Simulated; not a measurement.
**vanadium_Ca (−1) in a 48-atom cell of CaC2 (C2/m)**

One charge state (−1) of a substitutional impurity in CaC2 (C2/m), run in a cell of 48 host atoms with 1 Ca taken out and 1 V put in.

Main program and level: unnamed code; plane-wave PAW DFT, LDA; relaxation and single points of a defect supercell at fixed charge in a uniform background.

## Step 1: Starting point

The cell holds 48 atoms: 15 Ca, 1 V and 32 C. Its edges and angles: a = 12.020 Å, b = 9.262 Å, c = 12.020 Å, α = 99.4°, β = 144.0°, γ = 94.8°. It derives from CaC2 (space group C2/m). Nearest the centre at fractional (0.627, 0.527, 0.401): V6 at 0.00 Å, C45 at 2.51 Å, C23 at 2.54 Å, C19 at 2.54 Å, C44 at 2.63 Å, C48 at 2.63 Å, C27 at 2.68 Å, C22 at 2.68 Å. The cell carries charge −1.

Screening for the image-charge correction: ε∞ = principal values (3.70, 4.21, 4.34), ε0 = principal values (8.41, 9.15, 10.14), from a response run on this crystal (DFPT, PBEsol) at that run's own cell.

The cell's shortest repeat is 7.4 Å.

The run is spin-polarised, with the moment locked to 2 μB.

## Step 2: Relaxation, LDA

Each atom starts 0.08 Å or so off its site in a random direction: a symmetric start keeps its symmetry, and would miss off-centre moves and Jahn–Teller distortions. Forces are taken at the zone centre alone. The cell holds 1 electron more than the neutral one, with a uniform background that keeps it neutral on the whole. The moment is locked at 2 μB to get this spin state; other moments, where tried, are runs of their own.

Input file qm1_M2.relax_smeared/input.yaml:

```yaml
crystal:
  lattice:
    - [-9.0656859, 3.71845014, 6.96194584]
    - [4.85255572, -3.71845014, 6.95712565]
    - [9.0656859, 3.71845014, -6.96194584]
  atoms:
    - { symbol: Ca, position: [0.12668746, 0.02747533, 0.40078786] }
    - { symbol: Ca, position: [0.12668746, 0.52747533, 0.90078786] }
    - { symbol: Ca, position: [0.37668746, 0.27747533, 0.90078786] }
    - { symbol: Ca, position: [0.37668746, 0.77747533, 0.40078786] }
    - { symbol: Ca, position: [0.62668746, 0.02747533, 0.90078786] }
    - { symbol: V, position: [0.62668746, 0.52747533, 0.40078786], spin: 2.0 }
    - { symbol: Ca, position: [0.87668746, 0.27747533, 0.40078786] }
    - { symbol: Ca, position: [0.87668746, 0.77747533, 0.90078786] }
    - { symbol: Ca, position: [0.12331254, 0.22252467, 0.09921214] }
    - { symbol: Ca, position: [0.12331254, 0.72252467, 0.59921214] }
    - { symbol: Ca, position: [0.37331254, 0.47252467, 0.59921214] }
    - { symbol: Ca, position: [0.37331254, 0.97252467, 0.09921214] }
    - { symbol: Ca, position: [0.62331254, 0.22252467, 0.59921214] }
    - { symbol: Ca, position: [0.62331254, 0.72252467, 0.09921214] }
    - { symbol: Ca, position: [0.87331254, 0.47252467, 0.09921214] }
    - { symbol: Ca, position: [0.87331254, 0.97252467, 0.59921214] }
    - { symbol: C, position: [0.03294441, 0.07335508, 0.54041067] }
    - { symbol: C, position: [0.03294441, 0.57335508, 0.04041067] }
    - { symbol: C, position: [0.28294441, 0.32335508, 0.04041067] }
    - { symbol: C, position: [0.28294441, 0.82335508, 0.54041067] }
    - { symbol: C, position: [0.53294441, 0.07335508, 0.04041067] }
    - { symbol: C, position: [0.53294441, 0.57335508, 0.54041067] }
    - { symbol: C, position: [0.78294441, 0.32335508, 0.54041067] }
    - { symbol: C, position: [0.78294441, 0.82335508, 0.04041067] }
    - { symbol: C, position: [0.21705559, 0.17664492, 0.95958933] }
    - { symbol: C, position: [0.21705559, 0.67664492, 0.45958933] }
    - { symbol: C, position: [0.46705559, 0.42664492, 0.45958933] }
    - { symbol: C, position: [0.46705559, 0.92664492, 0.95958933] }
    - { symbol: C, position: [0.71705559, 0.17664492, 0.45958933] }
    - { symbol: C, position: [0.71705559, 0.67664492, 0.95958933] }
    - { symbol: C, position: [0.96705559, 0.42664492, 0.95958933] }
    - { symbol: C, position: [0.96705559, 0.92664492, 0.45958933] }
    - { symbol: C, position: [0.02971284, 0.25503965, 0.22532681] }
    - { symbol: C, position: [0.02971284, 0.75503965, 0.72532681] }
    - { symbol: C, position: [0.27971284, 0.00503965, 0.22532681] }
    - { symbol: C, position: [0.27971284, 0.50503965, 0.72532681] }
    - { symbol: C, position: [0.52971284, 0.25503965, 0.72532681] }
    - { symbol: C, position: [0.52971284, 0.75503965, 0.22532681] }
    - { symbol: C, position: [0.77971284, 0.00503965, 0.72532681] }
    - { symbol: C, position: [0.77971284, 0.50503965, 0.22532681] }
    - { symbol: C, position: [0.22028716, 0.49496035, 0.77467319] }
    - { symbol: C, position: [0.22028716, 0.99496035, 0.27467319] }
    - { symbol: C, position: [0.47028716, 0.24496035, 0.77467319] }
    - { symbol: C, position: [0.47028716, 0.74496035, 0.27467319] }
    - { symbol: C, position: [0.72028716, 0.49496035, 0.27467319] }
    - { symbol: C, position: [0.72028716, 0.99496035, 0.77467319] }
    - { symbol: C, position: [0.97028716, 0.24496035, 0.27467319] }
    - { symbol: C, position: [0.97028716, 0.74496035, 0.77467319] }
  host:
    repeats: [1, 1, 1]
    atoms:
      - { symbol: Ca, position: [0.12668746, 0.02747533, 0.40078786] }
      - { symbol: Ca, position: [0.12668746, 0.52747533, 0.90078786] }
      # ... 46 more atoms of the perfect host
total_charge: -1
basis:
  ecutwfc: 420
  xc_grid: 2
hamiltonian:
  xc: lda
kpoints:
  mp_grid: { grid: [1, 1, 1] }
magnetization:
  spin_polarized: true
  initial_magnetization: 2
  spin_locking: { lock_magnetization: hard }
scf:
  occupations: { method: fermi_dirac, width: 0.01 }
  max_iter: 80
output:
  forces: true
  charged_corrections:
    epsilon: [[4.32, 0.0, -0.05], [0.0, 3.7, 0.0], [-0.05, 0.0, 4.23]]
    static_epsilon: [[8.89, 0.0, 0.78], [0.0, 9.15, 0.0], [0.78, 0.0, 9.66]]
    defect_position: [0.626687, 0.527475, 0.400788]
relax:
  f_tol: 0.01
  max_steps: 80
  random_displacement: { amplitude: 0.08, seed: 8 }
checkpoint:
  write: "../qm1_M2.relax_smeared.run"
  compress: false
  write_wavefunctions: true
  write_every: 100000
```

On the command line:

```sh
$ dft run input.yaml --threads 4 --pin off --max-ram 7536MiB --backend cpu --events-out ev --progress --plain --runs-dir out
```

Numbers of over 12 decimals in the logs are rounded to 6 here.

The program printed:

```text
[... repeated set-up lines and file paths are left out, and long positions are rounded to six places ...]
Engine: dft, x86_64-unknown-linux-gnu
Pseudopotentials: kind: paw
Pseudopotential: Ca, paw, valence charge 10, recommended cutoff 420 eV (normal), Ca.paw
Pseudopotential: V, paw, valence charge 13, recommended cutoff 420 eV (normal), V.paw
Pseudopotential: C, paw, valence charge 4, recommended cutoff 420 eV (normal), C.paw
Functional definition: SPW92
  exchange = slater_x
  correlation = pw_c
Crystal: 48 atoms, lattice volume = 720.296 Å³
Basis set: ecut = 420 eV, 14103 PW (Γ), exchange–correlation on 162×128×162 points (8 copies of the dense FFT grid, shifted against one another)
Bands: 195, of which v1, the nominal top of the filled ones, is band 146 counted from 1 (145 counted from 0)
Symmetry: 1 space group operations
k-points: 1
Non-local potential: Ca, projectors of the file, l = 0: 3, l = 1: 2, l = 2: 2
Non-local potential: V, projectors of the file, l = 0: 3, l = 1: 2, l = 2: 3, l = 3: 1
Non-local potential: C, projectors of the file, l = 0: 2, l = 1: 2, l = 2: 1
PAW form: soft (Blöchl's): semilocal exchange-correlation on the pseudo side does not see the compensation charge
PAW frozen core: Ca, regenerated for the run's functional, and the local potential with it (the file was generated under x = pbe(κ = 0.804, μ = 0.219515), c = pbe(β = 0.066725))
PAW frozen core: V, regenerated for the run's functional, and the local potential with it (the file was generated under x = pbe(κ = 0.804, μ = 0.219515), c = pbe(β = 0.066725))
PAW frozen core: C, regenerated for the run's functional, and the local potential with it (the file was generated under x = pbe(κ = 0.804, μ = 0.219515), c = pbe(β = 0.066725))
PAW one-centre angular grid: Ca, 110 points (default); XC on 64 Gauss nodes
PAW one-centre angular grid: V, 590 points (default); XC on 64 Gauss nodes
PAW one-centre angular grid: C, 110 points (default); XC on 64 Gauss nodes
Initial density: superposition of atomic densities (chi_scale 0.1, normalization cell, long waves kept (reshape's long-wave potential 0.23 eV rms))
Starting moments: Σ|m| = 2 μB on 1 of 48 sites
Initial wavefunctions: pseudopotential atomic-orbital guess
Functional: x = slater, c = lda
SCF iter   1: F=—  HF=-37223.564253 eV  |F-HF|=—  |Δ(HF+E_count)|=         —  Δρ=4.64e-2 (↑4.64e-2 ↓4.48e-2)  dr2=6.84e1  dr2_m=1.34e-1  M=2.000 μB ∫|m|=2.852 μB  β_m=0.30  ethr=3.10e-3  ⟨swp⟩=5.5  Hψ=1513  notcnv=0  defer=61
preconditioner: auto → Kerker (q_TF=auto, 2.347 Å⁻¹)  [metal: Δε(μ)=0.013 eV  Ē_g=9.113 eV  σ=0.010 eV  W_gap=0.32  n_scr=162 (ndim 8)  ℏωp=17.7 eV  f_vac=0.000  D(μ)=45.90/eV (n_scr^D=464)]
spin=Collinear: Kerker preconditioning applied to the charge; magnetization (m = ρ↑ − ρ↓) channel mixes plain (no charge-response kernel on spin).
SCF iter   2: F=—  HF=-37214.543769 eV  |F-HF|=—  |Δ(HF+E_count)|=    9.02e0  Δρ=3.12e-2 (↑3.11e-2 ↓3.12e-2)  dr2=3.06e1  dr2_m=1.53e-1  M=2.000 μB ∫|m|=3.398 μB  β_m=0.57  ethr=3.10e-3  ⟨swp⟩=3.0  Hψ=734  notcnv=0  defer=77
SCF iter   3: F=—  HF=-37205.607106 eV  |F-HF|=—  |Δ(HF+E_count)|=    8.94e0  Δρ=6.43e-3 (↑6.36e-3 ↓6.43e-3)  dr2=1.85e0  dr2_m=2.23e-2  M=2.000 μB ∫|m|=3.816 μB  β_m=0.62  ethr=3.10e-3  ⟨swp⟩=2.5  Hψ=675  notcnv=0  defer=77
SCF iter   4: F=—  HF=-37205.256193 eV  |F-HF|=—  |Δ(HF+E_count)|=   3.51e-1  Δρ=4.02e-3 (↑4.02e-3 ↓3.67e-3)  dr2=5.07e-1  dr2_m=1.60e-2  M=2.000 μB ∫|m|=3.660 μB  β_m=0.73  ethr=6.35e-4  ⟨swp⟩=3.0  Hψ=631  notcnv=0  defer=84
SCF iter   5: F=—  HF=-37205.318401 eV  |F-HF|=—  |Δ(HF+E_count)|=   6.22e-2  Δρ=1.28e-3 (↑1.28e-3 ↓1.03e-3)  dr2=4.17e-2  dr2_m=7.81e-4  M=2.000 μB ∫|m|=3.737 μB  β_m=0.78  ethr=1.74e-4  ⟨swp⟩=3.5  Hψ=715  notcnv=0  defer=84
SCF iter   6: F=—  HF=-37205.310112 eV  |F-HF|=—  |Δ(HF+E_count)|=         —  Δρ=6.14e-4 (↑5.10e-4 ↓6.14e-4)  dr2=1.16e-2  dr2_m=3.35e-4  M=2.000 μB ∫|m|=3.794 μB  β_m=0.78  ethr=1.43e-5  ⟨swp⟩=4.0  Hψ=754  notcnv=0  defer=82
Mixer restart at iter 6: flushing history
SCF iter   7: F=—  HF=-37205.312308 eV  |F-HF|=—  |Δ(HF+E_count)|=   2.20e-3  Δρ=4.18e-4 (↑4.18e-4 ↓4.12e-4)  dr2=7.49e-3  dr2_m=8.28e-5  M=2.000 μB ∫|m|=3.799 μB  β_m=0.68  ethr=3.99e-6  ⟨swp⟩=2.5  Hψ=671  notcnv=0  defer=82
SCF iter   8: F=—  HF=-37205.311183 eV  |F-HF|=—  |Δ(HF+E_count)|=   1.12e-3  Δρ=1.49e-4 (↑1.43e-4 ↓1.49e-4)  dr2=1.03e-3  dr2_m=4.33e-6  M=2.000 μB ∫|m|=3.794 μB  β_m=0.73  ethr=2.56e-6  ⟨swp⟩=2.0  Hψ=558  notcnv=0  defer=82
SCF iter   9: F=—  HF=-37205.311167 eV  |F-HF|=—  |Δ(HF+E_count)|=   1.58e-5  Δρ=5.20e-5 (↑5.20e-5 ↓5.19e-5)  dr2=1.29e-4  dr2_m=6.68e-7  M=2.000 μB ∫|m|=3.795 μB  β_m=0.74  ethr=3.53e-7  ⟨swp⟩=2.0  Hψ=534  notcnv=0  defer=82
SCF iter  10: F=—  HF=-37205.311162 eV  |F-HF|=—  |Δ(HF+E_count)|=   5.05e-6  Δρ=3.15e-5 (↑2.93e-5 ↓3.15e-5)  dr2=4.89e-5  dr2_m=4.50e-7  M=2.000 μB ∫|m|=3.793 μB  β_m=0.75  ethr=4.42e-8  ⟨swp⟩=2.0  Hψ=550  notcnv=0  defer=82
SCF iter  11: F=—  HF=-37205.311163 eV  |F-HF|=—  |Δ(HF+E_count)|=   7.08e-7  Δρ=1.78e-5 (↑1.78e-5 ↓9.30e-6)  dr2=4.46e-6  dr2_m=3.98e-7  M=2.000 μB ∫|m|=3.794 μB  β_m=0.72  ethr=1.68e-8  ⟨swp⟩=2.0  Hψ=650  notcnv=0  defer=82
SCF iter  12: F=—  HF=-37205.311163 eV  |F-HF|=—  |Δ(HF+E_count)|=   2.74e-7  Δρ=4.59e-6 (↑4.59e-6 ↓3.08e-6)  dr2=5.63e-7  dr2_m=1.97e-8  M=2.000 μB ∫|m|=3.794 μB  β_m=0.67  ethr=1.53e-9  ⟨swp⟩=2.0  Hψ=682  notcnv=0  defer=82
SCF iter  13: F=-37205.311162 eV  HF=-37205.311163 eV  |F-HF|=7.74e-7  |Δ(HF+E_count)|=   2.89e-8  Δρ=4.39e-6 (↑4.39e-6 ↓3.81e-6)  dr2=8.75e-7  dr2_m=1.24e-8  M=2.000 μB ∫|m|=3.794 μB  ethr=1.93e-10  ⟨swp⟩=1.0  Hψ=1080  notcnv=0
SCF 1 converged in 13 iterations: F = -37205.311162 eV  dr2 = 8.75e-7
  greatest PAW one-centre occupation: 0.999 electrons in one spin orbital (limit 2), on the V atom at site 5 (counted from 0), in its partial waves of l = 0
relax step   1: F+E_penalty+E_count = -37205.31116196 eV  Δ(F+E_penalty+E_count) = +0.000e0 eV  max|allowed force component| = 9.068e0 eV/Å  Δτ_max = 0.0000 Å  (13 SCF iters, dr2 threshold 2.50e-6 eV, accepted)
[... the SCF cycles and remarks between the steps are left out from here to the last step ...]
relax step   2: F+E_penalty+E_count = -37210.29296372 eV  Δ(F+E_penalty+E_count) = -4.982e0 eV  max|allowed force component| = 1.479e0 eV/Å  Δτ_max = 0.1932 Å  (8 SCF iters, dr2 threshold 1.00e-4 eV, accepted)
relax step   3: F+E_penalty+E_count = -37211.25676509 eV  Δ(F+E_penalty+E_count) = -9.638e-1 eV  max|allowed force component| = 1.273e0 eV/Å  Δτ_max = 0.1950 Å  (10 SCF iters, dr2 threshold 1.00e-4 eV, accepted)
relax step   4: F+E_penalty+E_count = -37211.65479336 eV  Δ(F+E_penalty+E_count) = -3.980e-1 eV  max|allowed force component| = 1.034e0 eV/Å  Δτ_max = 0.1949 Å  (9 SCF iters, dr2 threshold 1.00e-4 eV, accepted)
relax step   5: F+E_penalty+E_count = -37211.75933715 eV  Δ(F+E_penalty+E_count) = -1.045e-1 eV  max|allowed force component| = 5.294e-1 eV/Å  Δτ_max = 0.1668 Å  (8 SCF iters, dr2 threshold 1.00e-4 eV, accepted)
relax step   6: F+E_penalty+E_count = -37211.85885156 eV  Δ(F+E_penalty+E_count) = -9.951e-2 eV  max|allowed force component| = 4.659e-1 eV/Å  Δτ_max = 0.1043 Å  (7 SCF iters, dr2 threshold 7.34e-5 eV, accepted)
relax step   7: F+E_penalty+E_count = -37211.92030888 eV  Δ(F+E_penalty+E_count) = -6.146e-2 eV  max|allowed force component| = 1.269e-1 eV/Å  Δτ_max = 0.2000 Å  (7 SCF iters, dr2 threshold 5.69e-5 eV, accepted)
relax step   8: F+E_penalty+E_count = -37211.90383714 eV  Δ(F+E_penalty+E_count) = +1.647e-2 eV  max|allowed force component| = 2.563e-1 eV/Å  Δτ_max = 0.1035 Å  (9 SCF iters, dr2 threshold 1.19e-6 eV, rejected (line search))
relax step   9: F+E_penalty+E_count = -37211.93172880 eV  Δ(F+E_penalty+E_count) = -1.142e-2 eV  max|allowed force component| = 4.428e-2 eV/Å  Δτ_max = 0.0430 Å  (11 SCF iters, accepted)
relax step  10: F+E_penalty+E_count = -37211.93088314 eV  Δ(F+E_penalty+E_count) = +8.457e-4 eV  max|allowed force component| = 5.167e-2 eV/Å  Δτ_max = 0.0272 Å  (10 SCF iters, dr2 threshold 1.45e-7 eV, rejected (line search))
relax step  11: F+E_penalty+E_count = -37211.93262999 eV  Δ(F+E_penalty+E_count) = -9.012e-4 eV  max|allowed force component| = 2.911e-2 eV/Å  Δτ_max = 0.0132 Å  (10 SCF iters, accepted)
relax step  12: F+E_penalty+E_count = -37211.93270312 eV  Δ(F+E_penalty+E_count) = -7.313e-5 eV  max|allowed force component| = 5.685e-3 eV/Å  Δτ_max = 0.0055 Å  (7 SCF iters, dr2 threshold 1.03e-7 eV, accepted)
iter 1 solved again at ethr=1.41e-12 eV; its pass at ethr=3.10e-3 eV (dr2=4.12e-9 eV) is discarded
SCF iter   1: F=—  HF=-37211.932703 eV  |F-HF|=—  |Δ(HF+E_count)|=         —  Δρ=3.34e-7 (↑3.34e-7 ↓3.29e-7)  dr2=4.15e-9  dr2_m=1.21e-11  M=2.000 μB ∫|m|=2.335 μB  β_m=0.65  ethr=1.41e-12  ⟨swp⟩=2.5  Hψ=1307  notcnv=0  defer=86
SCF iter   2: F=-37211.932703 eV  HF=-37211.932703 eV  |F-HF|=5.03e-9  |Δ(HF+E_count)|=  3.64e-11  Δρ=3.50e-7 (↑3.50e-7 ↓2.37e-7)  dr2=5.65e-9  dr2_m=5.29e-11  M=2.000 μB ∫|m|=2.335 μB  ethr=1.41e-12  ⟨swp⟩=1.0  Hψ=952  notcnv=0
SCF 13 converged in 2 iterations: F = -37211.932703 eV  dr2 = 5.65e-9
relax step  13: F+E_penalty+E_count = -37211.93270312 eV  Δ(F+E_penalty+E_count) = -4.853e-9 eV  max|allowed force component| = 5.687e-3 eV/Å  Δτ_max = 0.0000 Å  (2 SCF iters, accepted)
NSCF: frozen V_eff on 1 k-points
the band table was solved once a step of the walk had ended and its energy, with any forces and stress, was formed, with the checks that follow a solve (1801 applications of the Hamiltonian). They found nothing against the state; [...]
SCF converged after 2 iterations
Magnetization: 2.0000 μB (147.0000 up, 145.0000 down)
Absolute magnetization: 2.3420 μB (∫|ρ↑−ρ↓|, with the PAW one-centre terms)
Spin contamination: 0.0362 ħ² per cell (⟨S²⟩ above its minimum at these occupations)
Per-site moments (μB) at R_I (Å): [(-0.000531865, 1.034488), (0.00165296, 1.051248), (0.00901789, 1.048855), [... 45 left out ...]
Free energy (F): -37211.932703 eV
Harris-Foulkes:  -37211.932703 eV  (|F-HF|=5.03e-9)
Internal energy: -37211.932703 eV  (E = F + TS)
E sigma→0 (E₀):  -37211.932703 eV
Fermi energy:    6.896162 (↑ 7.059253, ↓ 6.896162) eV
--- Per-component energies (eV) ---
  E_band       = -2424.396176
  E_kinetic    = 7298.393740
  E_local      = -16110.281496  (includes V_loc(G=0)·N_el)
  E_nonlocal   = 1897.526926
  E_hartree    = 5247.319637
  E_xc         = -3669.279105
  E_vxc        = -4592.768855  (∫ρ·V_xc dr)
  E_paw        = -16229.569438  (= ΣΔE_a)
  E_vpaw       = -1411.903181  (= ΣTr[D̂ρ^β])
  E_aug_tail   = 0.000422  (compensation charges beyond the density's cutoff)
  E_ewald      = -15652.647666
  E_core_change = 6.604277  (= ΣΔE_core)
  E_smearing   = -0.000000  (= −TS)
  E_closure    = 0.000000  (closes the sum)
  E_deformation_potential = -14.973274  (in the stress; not in F)
  Σ components = -37211.932703   (vs F -37211.932703, Δ=0.00e0)
--- Forces (eV/Å), atoms counted from 1 ---
  atom   1  Ca     0.00016869    -0.00009526     0.00022331
  atom   2  Ca     0.00080150     0.00063197     0.00153047
  [... 3 atoms left out ...]
  atom   6  V      0.00331699     0.00161334    -0.00367768
  [... 12 atoms left out ...]
  atom  19  C     -0.00234203    -0.00301596     0.00025813
  [... 2 atoms left out ...]
  atom  22  C     -0.00014977     0.00011880     0.00157948
  atom  23  C     -0.00079782     0.00079677     0.00052324
  [... 3 atoms left out ...]
  atom  27  C      0.00031192     0.00006822     0.00069060
  [... 6 atoms left out ...]
  atom  34  C     -0.00057918     0.00164351     0.00568685
  [... 3 atoms left out ...]
  atom  38  C     -0.00010429    -0.00210878     0.00273696
  [... 5 atoms left out ...]
  atom  44  C     -0.00010345    -0.00026174    -0.00237578
  atom  45  C     -0.00045973    -0.00024670     0.00065753
  [... 2 atoms left out ...]
  atom  48  C      0.00023960    -0.00030608    -0.00543687
  max |Σ_I F_I| component: 1.99e-5 eV/Å
--- Charged-cell corrections in eV (Makov–Payne, q = -1.000 e, ε = [[8.890, 0.000, 0.780], [0.000, 9.150, 0.000], [0.780, 0.000, 9.660]]) ---
  F (periodic)     = -37211.932703  (uncorrected; the corrections below are reported, never added to it)
  E_corr1          = +0.230997  (monopole, q²α_M/2ε̄L, of the cell on which ε is isotropic)
  F Makov-Payne    = -37211.701706  (F + E_corr1; no measured alignment; for a localised charge, not one spread in a band: unchecked)
  no potential alignment in this run, which stands beside a crystal: run the host's input off dft write-host-input, and read the two finished runs by dft place-levels (neither reads a slab, a wire or a sheet, whose cell leaves a vacuum)
--- Band table (eV) ---
  k-point 0 ↑: bands = ["-57.1638", "-33.5425", "-33.2757", "-33.2386", [... 187 left out ...] "11.5328", "11.5626", "11.5683", "11.6011"]
  k-point 0 ↓: bands = ["-55.9497", "-33.5424", "-33.2752", "-33.2363", [... 187 left out ...] "11.5717", "11.5753", "11.6272", "11.6300"]
--- Relaxed structure (13 steps of the walk, 11 accepted, 0 SCFs on fresh bases) ---
  F+E_penalty+E_count = -37211.93270312 eV   max|allowed force component| = 5.687e-3 eV/Å
  atoms:
    - { symbol: Ca, position: [0.129346, 0.026510, 0.398103] }
    - { symbol: Ca, position: [0.104943, 0.485373, 0.881331] }
    [... 3 atoms left out ...]
    - { symbol: V, position: [0.641920, 0.533745, 0.392742] }
    [... 12 atoms left out ...]
    - { symbol: C, position: [0.377847, 0.350494, 0.131299] }
    [... 2 atoms left out ...]
    - { symbol: C, position: [0.538218, 0.568578, 0.531289] }
    - { symbol: C, position: [0.720155, 0.350491, 0.473592] }
    [... 3 atoms left out ...]
    - { symbol: C, position: [0.470918, 0.421103, 0.451092] }
    [... 6 atoms left out ...]
    - { symbol: C, position: [0.000972, 0.765988, 0.703787] }
    [... 3 atoms left out ...]
    - { symbol: C, position: [0.563168, 0.766011, 0.266006] }
    [... 5 atoms left out ...]
    - { symbol: C, position: [0.448235, 0.702661, 0.246111] }
    - { symbol: C, position: [0.722318, 0.520260, 0.298886] }
    [... 2 atoms left out ...]
    - { symbol: C, position: [0.957536, 0.702727, 0.755420] }
```

Wall time 59 s (4 threads of Intel Xeon Platinum 8488C (Sapphire Rapids), shared host); peak memory 1.3 GiB; 3.6 min of CPU time.

Relaxation path:

```
step  energy less that of the first step (eV)  largest force component (eV/Å)
   1                                   0.0000                          9.0678
   2                                  -4.9818                          1.4789
   3                                  -5.9456                          1.2728
   4                                  -6.3436                          1.0344
   5                                  -6.4482                          0.5294
   6                                  -6.5477                          0.4659
   7                                  -6.6091                          0.1269
   8                                  -6.5927                          0.2563
   9                                  -6.6206                          0.0443
  10                                  -6.6197                          0.0517
  11                                  -6.6215                          0.0291
  12                                  -6.6215                          0.0057
  13                                  -6.6215                          0.0057
```

Relaxation steps 8, 10 were tried and not accepted.

The atoms that moved most (Å, from the sites as typed, ahead of the random displacement, the mean shift of all atoms taken out):

```
atom      dx      dy      dz  length
 C19   0.101   0.586   0.218   0.634
 C23   0.101  -0.586   0.218   0.634
 C25   0.288  -0.122   0.307   0.438
 C29   0.288   0.122   0.307   0.438
 C44  -0.259  -0.034  -0.247   0.360
 C48  -0.258   0.035  -0.247   0.359
 Ca2  -0.178   0.000  -0.307   0.355
 C45   0.329   0.000   0.023   0.330
```

The largest force component ends at 0.0057 eV/Å, within the tolerance of 0.01 eV/Å. The energy fell by 6.62 eV, counted from the randomly displaced start.

Neighbours of V6 at the end:

```
atom  distance (Å)
 C45         1.990
 C19         2.010
 C23         2.010
 C44         2.420
 C48         2.421
 C38         2.633
 C34         2.633
 C22         2.771
 C27         2.831
```

(Continued in part 2 of 2.)

[Logs are printed without paths, hosts, clocks, repeated set-up lines and the standing remarks that a program may print on its own settings, such as how far it seeks lower states.]

[Hosts, paths, dates, database ids (printed as entryN), source tags and the programs' standing remarks are cut or masked in the printed files.]

[A defect's name tells the site on which it was built; relaxed atoms can leave that site.]

[For some hosts the program warned that the k-mesh of the response run may be too coarse for force constants and the static dielectric constant; such warnings are not shown here.]
